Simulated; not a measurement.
**SiO2 (P3_221): Cl_O, q = +1**

Wanted: the geometry of Cl_O at charge +1 in SiO2 (P3_221), and the states that it brings. We take a cell of 72 host atoms with 1 O taken out and 1 Cl put in.

Program: an electronic-structure code. Level of theory: plane-wave PAW DFT, PBEsol, HSE06 and PBE0; relaxation and single points of a defect supercell at fixed charge in a uniform background. Results are calculated unless marked as measured.

## (1) The structure

The cell holds 72 atoms: 24 Si, 47 O and 1 Cl. Cell: a = 9.896 Å, b = 9.896 Å, c = 10.882 Å, α = 90.0°, β = 90.0°, γ = 120.0°. It derives from SiO2 (space group P3_221). Nearest the centre at fractional (0.294, 0.427, 0.441): Cl5 at 0.00 Å, Si11 at 1.62 Å, Si21 at 1.62 Å, O17 at 2.63 Å, O7 at 2.64 Å, O25 at 2.64 Å, O27 at 2.65 Å, O4 at 2.67 Å. The cell carries charge +1.

Coordinates:

```xyz
72
Lattice="9.8965 0.0000 0.0000 -4.9482 8.5706 0.0000 0.0000 0.0000 10.8825" Properties=species:S:1:pos:R:3 pbc="T T T"
Si   -1.1635    2.0152    1.8137
Si    1.3106    2.2701    0.0000
Si    2.3270    0.0000    3.6275
O    -1.0939    3.1405    2.9817
Cl    0.7926    3.6624    4.7954
O     0.3013    1.7677    1.1679
O     1.3802    1.1448    4.2733
O     2.7754    2.5176    0.6458
O     3.2668    0.6229    2.4595
Si   -1.1635    2.0152    7.2550
Si    1.3106    2.2701    5.4412
Si    2.3270    0.0000    9.0687
O    -1.0939    3.1405    8.4229
O     0.7926    3.6624   10.2367
O     0.3013    1.7677    6.6092
O     1.3802    1.1448    9.7145
O     2.7754    2.5176    6.0870
O     3.2668    0.6229    7.9008
Si   -3.6376    6.3005    1.8137
Si   -1.1635    6.5554    0.0000
Si   -0.1471    4.2853    3.6275
O    -3.5680    7.4258    2.9817
O    -1.6815    7.9477    4.7954
O    -2.1728    6.0530    1.1679
O    -1.0939    5.4301    4.2733
O     0.3013    6.8029    0.6458
O     0.7926    4.9082    2.4595
Si   -3.6376    6.3005    7.2550
Si   -1.1635    6.5554    5.4412
Si   -0.1471    4.2853    9.0687
O    -3.5680    7.4258    8.4229
O    -1.6815    7.9477   10.2367
O    -2.1728    6.0530    6.6092
O    -1.0939    5.4301    9.7145
O     0.3013    6.8029    6.0870
O     0.7926    4.9082    7.9008
Si    3.7848    2.0152    1.8137
Si    6.2589    2.2701    0.0000
Si    7.2752    0.0000    3.6275
O     3.8543    3.1405    2.9817
O     5.7409    3.6624    4.7954
O     5.2495    1.7677    1.1679
O     6.3284    1.1448    4.2733
O     7.7236    2.5176    0.6458
O     8.2150    0.6229    2.4595
Si    3.7848    2.0152    7.2550
Si    6.2589    2.2701    5.4412
Si    7.2752    0.0000    9.0687
O     3.8543    3.1405    8.4229
O     5.7409    3.6624   10.2367
O     5.2495    1.7677    6.6092
O     6.3284    1.1448    9.7145
O     7.7236    2.5176    6.0870
O     8.2150    0.6229    7.9008
Si    1.3106    6.3005    1.8137
Si    3.7848    6.5554    0.0000
Si    4.8011    4.2853    3.6275
O     1.3802    7.4258    2.9817
O     3.2668    7.9477    4.7954
O     2.7754    6.0530    1.1679
O     3.8543    5.4301    4.2733
O     5.2495    6.8029    0.6458
O     5.7409    4.9082    2.4595
Si    1.3106    6.3005    7.2550
Si    3.7848    6.5554    5.4412
Si    4.8011    4.2853    9.0687
O     1.3802    7.4258    8.4229
O     3.2668    7.9477   10.2367
O     2.7754    6.0530    6.6092
O     3.8543    5.4301    9.7145
O     5.2495    6.8029    6.0870
O     5.7409    4.9082    7.9008
```

Screening for the image-charge correction: ε∞ = (2.49, 2.49, 2.52), ε0 = (4.63, 4.63, 4.85), from a response run on this crystal (DFPT, PBEsol) at that run's own cell.

The cell's shortest repeat is 9.9 Å.

## (2) Relaxation, PBEsol

Each atom starts 0.05 Å or so off its site in a random direction. Forces are taken at one point at (¼, ¼, ¼). The cell holds 1 electron fewer than the neutral one, with a uniform background that keeps it neutral on the whole.

qp1.relax/input.yaml reads:

```yaml
crystal:
  lattice:
    - [4.94823701, 0.0, 0.0]
    - [-2.4741185, 4.28529895, 0.0]
    - [0.0, 0.0, 5.44124108]
  atoms:
    - { symbol: Si, position: [0.0, 0.470263, 0.333333] }
    - { symbol: Si, position: [0.529737, 0.529737, 0.0] }
    - { symbol: Si, position: [0.470263, 0.0, 0.666667] }
    - { symbol: O, position: [0.145358, 0.732865, 0.547981] }
    - { symbol: O, position: [0.587508, 0.854642, 0.881314] }
    - { symbol: O, position: [0.267135, 0.412492, 0.214648] }
    - { symbol: O, position: [0.412492, 0.267135, 0.785352] }
    - { symbol: O, position: [0.854642, 0.587508, 0.118686] }
    - { symbol: O, position: [0.732865, 0.145358, 0.452019] }
  supercell: [2, 2, 2]
  defects: [{ substitution: { at: 4, symbol: Cl } }]
total_charge: 1
basis:
  ecutwfc: 420
  xc_grid: 2
hamiltonian:
  xc: pbesol
  pseudopotentials: { kind: paw, paw: { folder: soft_1 }, xc_functional: pbe }
kpoints:
  mp_grid: { grid: [1, 1, 1], shift: [0.25, 0.25, 0.25] }
scf:
  occupations: { method: fixed }
  max_iter: 100
output:
  forces: true
  charged_corrections:
    epsilon: [2.49, 2.49, 2.52]
    static_epsilon: [4.63, 4.63, 4.85]
    defect_position: [0.293754, 0.427321, 0.440657]
relax:
  f_tol: 0.02
  max_steps: 60
  random_displacement: { amplitude: 0.05, seed: 6291 }
checkpoint:
  write: "../qp1.relax.run"
  compress: false
  write_wavefunctions: true
  write_every: 100000
```

Started as:

```
dft run input.yaml --threads 8 --pin off --max-ram 18841MiB --backend cpu --events-out ev --progress --plain --runs-dir out
```

Numbers of over 12 decimals in the logs are rounded to 6 here.

The log of the run:

```text
[... repeated set-up lines and file paths are left out, and long positions are rounded to six places ...]
Engine: dft, aarch64-unknown-linux-gnu
Pseudopotentials: kind: paw
Pseudopotential: Si, paw, valence charge 4, recommended cutoff 420 eV (normal), soft_1/Si.paw
Pseudopotential: O, paw, valence charge 6, recommended cutoff 420 eV (normal), soft_1/O.paw
Pseudopotential: Cl, paw, valence charge 7, recommended cutoff 420 eV (normal), soft_1/Cl.paw
Functional definition: PBEsol
  exchange = pbesol_x
  correlation = pbesol_c
Crystal: 72 atoms, lattice volume = 923.038 Å³
Basis set: ecut = 420 eV, 18049 PW (Γ), exchange–correlation on 144×144×150 points (8 copies of the dense FFT grid, shifted against one another)
Bands: 264, of which v1, the nominal top of the filled ones, is band 192 counted from 1 (191 counted from 0)
Symmetry: 1 space group operations
k-points: 1
Non-local potential: Si, projectors of the file, l = 0: 2, l = 1: 2, l = 2: 1
Non-local potential: O, projectors of the file, l = 0: 2, l = 1: 2, l = 2: 1
Non-local potential: Cl, projectors of the file, l = 0: 2, l = 1: 2, l = 2: 1
PAW form: soft (Blöchl's): semilocal exchange-correlation on the pseudo side does not see the compensation charge
PAW frozen core: Si, regenerated for the run's functional, and the local potential with it (the file was generated under x = pbe(κ = 0.804, μ = 0.219515), c = pbe(β = 0.066725))
PAW frozen core: O, regenerated for the run's functional, and the local potential with it (the file was generated under x = pbe(κ = 0.804, μ = 0.219515), c = pbe(β = 0.066725))
PAW frozen core: Cl, regenerated for the run's functional, and the local potential with it (the file was generated under x = pbe(κ = 0.804, μ = 0.219515), c = pbe(β = 0.066725))
PAW one-centre angular grid: Si, 110 points (default); XC on 64 Gauss nodes
PAW one-centre angular grid: O, 110 points (default); XC on 64 Gauss nodes
PAW one-centre angular grid: Cl, 110 points (default); XC on 64 Gauss nodes
Initial density: superposition of atomic densities (chi_scale 0.1, normalization cell, long waves kept (reshape's long-wave potential 0.11 eV rms))
Initial wavefunctions: pseudopotential atomic-orbital guess
Functional: x = pbesol(κ = 0.804, μ = 0.123457), c = pbesol(β = 0.046)
SCF iter   1: F=—  HF=-42451.264744 eV  |F-HF|=—  |Δ(HF+E_count)|=         —  Δρ=1.27e-1  dr2=1.37e2  ethr=3.10e-3  ⟨swp⟩=7.0  Hψ=1035  notcnv=0  defer=65
preconditioner: auto → Resta (q_TF=auto, 2.357 Å⁻¹)  ε∞=2.8  [insulator: Δε(μ)=7.626 eV  Ē_g=17.828 eV  n_scr=212 (ndim 8)  ℏωp=24.0 eV  f_vac=0.005  ε∞_Penn≈2.8]
SCF iter   2: F=—  HF=-42413.120302 eV  |F-HF|=—  |Δ(HF+E_count)|=    3.81e1  Δρ=4.41e-2  dr2=8.01e0  ethr=3.10e-3  ⟨swp⟩=4.0  Hψ=618  notcnv=0  defer=70
SCF iter   3: F=—  HF=-42412.008693 eV  |F-HF|=—  |Δ(HF+E_count)|=    1.11e0  Δρ=2.12e-2  dr2=2.47e0  ethr=2.09e-3  ⟨swp⟩=2.0  Hψ=274  notcnv=0  defer=70
SCF iter   4: F=—  HF=-42411.858287 eV  |F-HF|=—  |Δ(HF+E_count)|=   1.50e-1  Δρ=2.99e-3  dr2=6.80e-2  ethr=6.42e-4  ⟨swp⟩=4.0  Hψ=347  notcnv=0  defer=70
SCF iter   5: F=—  HF=-42411.878955 eV  |F-HF|=—  |Δ(HF+E_count)|=   2.07e-2  Δρ=1.63e-3  dr2=1.81e-2  ethr=1.77e-5  ⟨swp⟩=4.0  Hψ=469  notcnv=0  defer=70
SCF iter   6: F=—  HF=-42411.887139 eV  |F-HF|=—  |Δ(HF+E_count)|=   8.18e-3  Δρ=5.40e-4  dr2=2.68e-3  ethr=4.72e-6  ⟨swp⟩=3.0  Hψ=392  notcnv=0  defer=70
SCF iter   7: F=—  HF=-42411.888634 eV  |F-HF|=—  |Δ(HF+E_count)|=   1.50e-3  Δρ=2.14e-4  dr2=3.84e-4  ethr=6.97e-7  ⟨swp⟩=3.0  Hψ=392  notcnv=0  defer=70
SCF iter   8: F=—  HF=-42411.888951 eV  |F-HF|=—  |Δ(HF+E_count)|=   3.17e-4  Δρ=9.84e-5  dr2=6.72e-5  ethr=9.99e-8  ⟨swp⟩=2.0  Hψ=388  notcnv=0  defer=70
SCF iter   9: F=-42411.888980 eV  HF=-42411.888977 eV  |F-HF|=2.89e-6  |Δ(HF+E_count)|=   2.63e-5  Δρ=1.46e-5  dr2=1.81e-6  ethr=2.60e-9  ⟨swp⟩=4.0  Hψ=1083  notcnv=0
SCF 1 converged in 9 iterations: F = -42411.888980 eV  dr2 = 1.81e-6
  greatest PAW one-centre occupation: 0.930 electrons in one spin orbital (limit 2), on the Cl atom at site 4 (counted from 0), in its partial waves of l = 0
relax step   1: F+E_penalty+E_count = -42411.88898036 eV  Δ(F+E_penalty+E_count) = +0.000e0 eV  max|allowed force component| = 1.939e1 eV/Å  Δτ_max = 0.0000 Å  (9 SCF iters, dr2 threshold 1.00e-5 eV, accepted)
[... the SCF cycles and remarks between the steps are left out from here to the last step ...]
relax step   2: F+E_penalty+E_count = -42419.60932138 eV  Δ(F+E_penalty+E_count) = -7.720e0 eV  max|allowed force component| = 6.876e0 eV/Å  Δτ_max = 0.1976 Å  (7 SCF iters, dr2 threshold 1.00e-4 eV, accepted)
relax step   3: F+E_penalty+E_count = -42422.24609356 eV  Δ(F+E_penalty+E_count) = -2.637e0 eV  max|allowed force component| = 1.735e0 eV/Å  Δτ_max = 0.1949 Å  (6 SCF iters, dr2 threshold 1.00e-4 eV, accepted)
relax step   4: F+E_penalty+E_count = -42422.76521739 eV  Δ(F+E_penalty+E_count) = -5.191e-1 eV  max|allowed force component| = 5.384e-1 eV/Å  Δτ_max = 0.2000 Å  (5 SCF iters, dr2 threshold 1.00e-4 eV, accepted)
relax step   5: F+E_penalty+E_count = -42422.82756907 eV  Δ(F+E_penalty+E_count) = -6.235e-2 eV  max|allowed force component| = 2.858e-1 eV/Å  Δτ_max = 0.2000 Å  (7 SCF iters, dr2 threshold 1.85e-5 eV, accepted)
relax step   6: F+E_penalty+E_count = -42422.86452257 eV  Δ(F+E_penalty+E_count) = -3.695e-2 eV  max|allowed force component| = 9.197e-2 eV/Å  Δτ_max = 0.0766 Å  (6 SCF iters, dr2 threshold 7.86e-6 eV, accepted)
relax step   7: F+E_penalty+E_count = -42422.86831807 eV  Δ(F+E_penalty+E_count) = -3.796e-3 eV  max|allowed force component| = 2.352e-2 eV/Å  Δτ_max = 0.0277 Å  (6 SCF iters, dr2 threshold 8.76e-7 eV, accepted)
SCF iter   1: F=—  HF=-42422.871391 eV  |F-HF|=—  |Δ(HF+E_count)|=         —  Δρ=8.12e-4  dr2=4.08e-3  ethr=1.08e-5  ⟨swp⟩=6.0  Hψ=527  notcnv=0  defer=70
SCF iter   2: F=—  HF=-42422.870259 eV  |F-HF|=—  |Δ(HF+E_count)|=   1.13e-3  Δρ=4.38e-4  dr2=1.21e-3  ethr=1.06e-6  ⟨swp⟩=3.0  Hψ=431  notcnv=0  defer=70
SCF iter   3: F=—  HF=-42422.869951 eV  |F-HF|=—  |Δ(HF+E_count)|=   3.08e-4  Δρ=1.25e-4  dr2=9.38e-5  ethr=3.16e-7  ⟨swp⟩=2.0  Hψ=372  notcnv=0  defer=70
SCF iter   4: F=—  HF=-42422.869031 eV  |F-HF|=—  |Δ(HF+E_count)|=   9.20e-4  Δρ=3.66e-5  dr2=6.26e-6  ethr=2.44e-8  ⟨swp⟩=2.0  Hψ=390  notcnv=0  defer=66
SCF iter   5: F=—  HF=-42422.869034 eV  |F-HF|=—  |Δ(HF+E_count)|=   2.10e-6  Δρ=9.70e-6  dr2=8.71e-7  ethr=1.63e-9  ⟨swp⟩=2.0  Hψ=352  notcnv=0  defer=66
SCF iter   6: F=—  HF=-42422.869034 eV  |F-HF|=—  |Δ(HF+E_count)|=   7.15e-8  Δρ=4.39e-6  dr2=1.48e-7  ethr=2.27e-10  ⟨swp⟩=2.0  Hψ=390  notcnv=0  defer=66
SCF iter   7: F=-42422.869034 eV  HF=-42422.869034 eV  |F-HF|=1.28e-8  |Δ(HF+E_count)|=   3.06e-8  Δρ=1.65e-6  dr2=2.18e-8  ethr=2.60e-11  ⟨swp⟩=5.0  Hψ=797  notcnv=0
SCF 8 converged in 7 iterations: F = -42422.869034 eV  dr2 = 2.18e-8
relax step   8: F+E_penalty+E_count = -42422.86903370 eV  Δ(F+E_penalty+E_count) = -7.156e-4 eV  max|allowed force component| = 1.022e-2 eV/Å  Δτ_max = 0.0160 Å  (7 SCF iters, accepted)
NSCF: frozen V_eff on 1 k-points
the band table was solved once a step of the walk had ended and its energy, with any forces and stress, was formed, with the checks that follow a solve (1455 applications of the Hamiltonian). They found nothing against the state; [...]
SCF converged after 7 iterations
Free energy (F): -42422.869034 eV
Harris-Foulkes:  -42422.869034 eV  (|F-HF|=1.28e-8)
Internal energy: -42422.869034 eV  (E = F + TS)
E sigma→0 (E₀):  -42422.869034 eV
Fermi energy:    2.401792 eV
--- Per-component energies (eV) ---
  E_band       = -1676.397909
  E_kinetic    = 9261.830864
  E_local      = -23103.014800  (includes V_loc(G=0)·N_el)
  E_nonlocal   = 3036.342104
  E_hartree    = 8409.472164
  E_xc         = -4786.737084
  E_vxc        = -5547.426145  (∫ρ·V_xc dr)
  E_paw        = -20017.355022  (= ΣΔE_a)
  E_vpaw       = -2143.115769  (= ΣTr[D̂ρ^β])
  E_aug_tail   = 0.039302  (compensation charges beyond the density's cutoff)
  E_ewald      = -15225.940984
  E_core_change = 2.494421  (= ΣΔE_core)
  E_smearing   = -0.000000  (= −TS)
  E_closure    = 0.000000  (closes the sum)
  E_deformation_potential = 11.798671  (in the stress; not in F)
  Σ components = -42422.869034   (vs F -42422.869034, Δ=0.00e0)
--- Forces (eV/Å), atoms counted from 1 ---
  atom   1  Si    -0.00114727    -0.00471820    -0.00312872
  atom   2  Si     0.00038641     0.00070271    -0.00170933
  [... 1 atom left out ...]
  atom   4  O     -0.00333218     0.00093341    -0.00088605
  atom   5  Cl     0.00013266     0.01021566    -0.00169732
  [... 1 atom left out ...]
  atom   7  O      0.00252303    -0.00553402    -0.00019774
  [... 3 atoms left out ...]
  atom  11  Si    -0.00377518    -0.00319974     0.00285481
  [... 3 atoms left out ...]
  atom  15  O      0.00521123     0.00242944    -0.00317818
  [... 1 atom left out ...]
  atom  17  O     -0.00708621    -0.00426388    -0.00000710
  [... 3 atoms left out ...]
  atom  21  Si    -0.00648711    -0.00255131     0.00563826
  [... 3 atoms left out ...]
  atom  25  O      0.00185680    -0.00542008    -0.00003647
  [... 1 atom left out ...]
  atom  27  O     -0.00013252     0.00407746    -0.00891418
  [... 8 atoms left out ...]
  atom  36  O      0.00096696     0.00019329     0.00105772
  [... 36 atoms left out ...]
  max |Σ_I F_I| component: 5.15e-6 eV/Å
--- Charged-cell corrections in eV (Makov–Payne, q = +1.000 e, ε = [4.630, 4.630, 4.850]) ---
  F (periodic)     = -42422.869034  (uncorrected; the corrections below are reported, never added to it)
  E_corr1          = +0.446651  (monopole, q²α_M/2ε̄L, of the cell on which ε is isotropic)
  F Makov-Payne    = -42422.422382  (F + E_corr1; no measured alignment; for a localised charge, not one spread in a band: unchecked)
  no potential alignment in this run, which stands beside a crystal: run the host's input off dft write-host-input, and read the two finished runs by dft place-levels (neither reads a slab, a wire or a sheet, whose cell leaves a vacuum)
--- Band table (eV) ---
  k-point 0: bands = ["-16.8022", "-16.7012", "-16.5466", "-16.4660", [... 256 left out ...] "13.9916", "14.0470", "14.0916", "14.1154"]
--- Relaxed structure (8 steps of the walk, 8 accepted, 0 SCFs on fresh bases) ---
  F+E_penalty+E_count = -42422.86903370 eV   max|allowed force component| = 1.022e-2 eV/Å
  atoms:
    - { symbol: Si, position: [-0.001216, 0.231701, 0.163917] }
    - { symbol: Si, position: [0.268477, 0.271192, -0.001715] }
    [... 1 atom left out ...]
    - { symbol: O, position: [0.070003, 0.361137, 0.276617] }
    - { symbol: Cl, position: [0.354415, 0.468462, 0.447413] }
    [... 1 atom left out ...]
    - { symbol: O, position: [0.196661, 0.127734, 0.390538] }
    [... 3 atoms left out ...]
    - { symbol: Si, position: [0.260548, 0.233131, 0.511091] }
    [... 3 atoms left out ...]
    - { symbol: O, position: [0.133407, 0.203249, 0.612391] }
    [... 1 atom left out ...]
    - { symbol: O, position: [0.422737, 0.260453, 0.562674] }
    [... 3 atoms left out ...]
    - { symbol: Si, position: [0.223138, 0.519246, 0.312092] }
    [... 3 atoms left out ...]
    - { symbol: O, position: [0.196634, 0.640296, 0.389831] }
    [... 1 atom left out ...]
    - { symbol: O, position: [0.353611, 0.583807, 0.207919] }
    [... 8 atoms left out ...]
    - { symbol: O, position: [0.367534, 0.576590, 0.725136] }
    [... 36 atoms left out ...]
```

It took 53 s on 8 threads of Arm Neoverse V1, shared host; peak memory 1.6 GiB.

Step by step:

| step | energy less that of the first step (eV) | largest force component (eV/Å) |
| --- | --- | --- |
| 1 | 0.0000 | 19.3942 |
| 2 | -7.7203 | 6.8762 |
| 3 | -10.3571 | 1.7355 |
| 4 | -10.8762 | 0.5384 |
| 5 | -10.9386 | 0.2858 |
| 6 | -10.9755 | 0.0920 |
| 7 | -10.9793 | 0.0235 |
| 8 | -10.9801 | 0.0102 |

The atoms that moved most (Å, from the sites as typed, ahead of the random displacement, the mean shift of all atoms taken out):

| atom | dx | dy | dz | length |
| --- | --- | --- | --- | --- |
| Cl5 | 0.393 | 0.347 | 0.074 | 0.529 |
| Si21 | -0.218 | 0.160 | -0.231 | 0.355 |
| Si11 | 0.110 | -0.277 | 0.121 | 0.322 |
| O17 | 0.115 | -0.291 | 0.036 | 0.315 |
| O27 | -0.186 | 0.090 | -0.197 | 0.285 |
| O32 | -0.182 | -0.005 | 0.141 | 0.230 |
| O18 | 0.135 | -0.104 | 0.135 | 0.217 |
| Si46 | 0.141 | -0.134 | 0.092 | 0.215 |

The largest force component ends at 0.0102 eV/Å, within the tolerance of 0.02 eV/Å. The energy fell by 10.98 eV, counted from the randomly displaced start.

Neighbours of Cl5 at the end:

| atom | distance (Å) |
| --- | --- |
| Si11 | 2.146 |
| Si21 | 2.182 |
| O17 | 2.768 |
| O27 | 2.847 |
| O25 | 2.894 |
| O7 | 2.988 |
| O15 | 3.026 |
| O4 | 3.085 |
| O61 | 3.092 |
| O69 | 3.124 |
| O35 | 3.144 |

[end of part 1 of 2]

[Logs are printed without paths, hosts, clocks, repeated set-up lines and the standing remarks that a program may print on its own settings, such as how far it seeks lower states.]

[Hosts, paths, dates, database ids (printed as entryN), source tags and the programs' standing remarks are cut or masked in the printed files.]

[A defect's name tells the site on which it was built; relaxed atoms can leave that site.]

[For some hosts the program warned that the k-mesh of the response run may be too coarse for force constants and the static dielectric constant; such warnings are not shown here.]
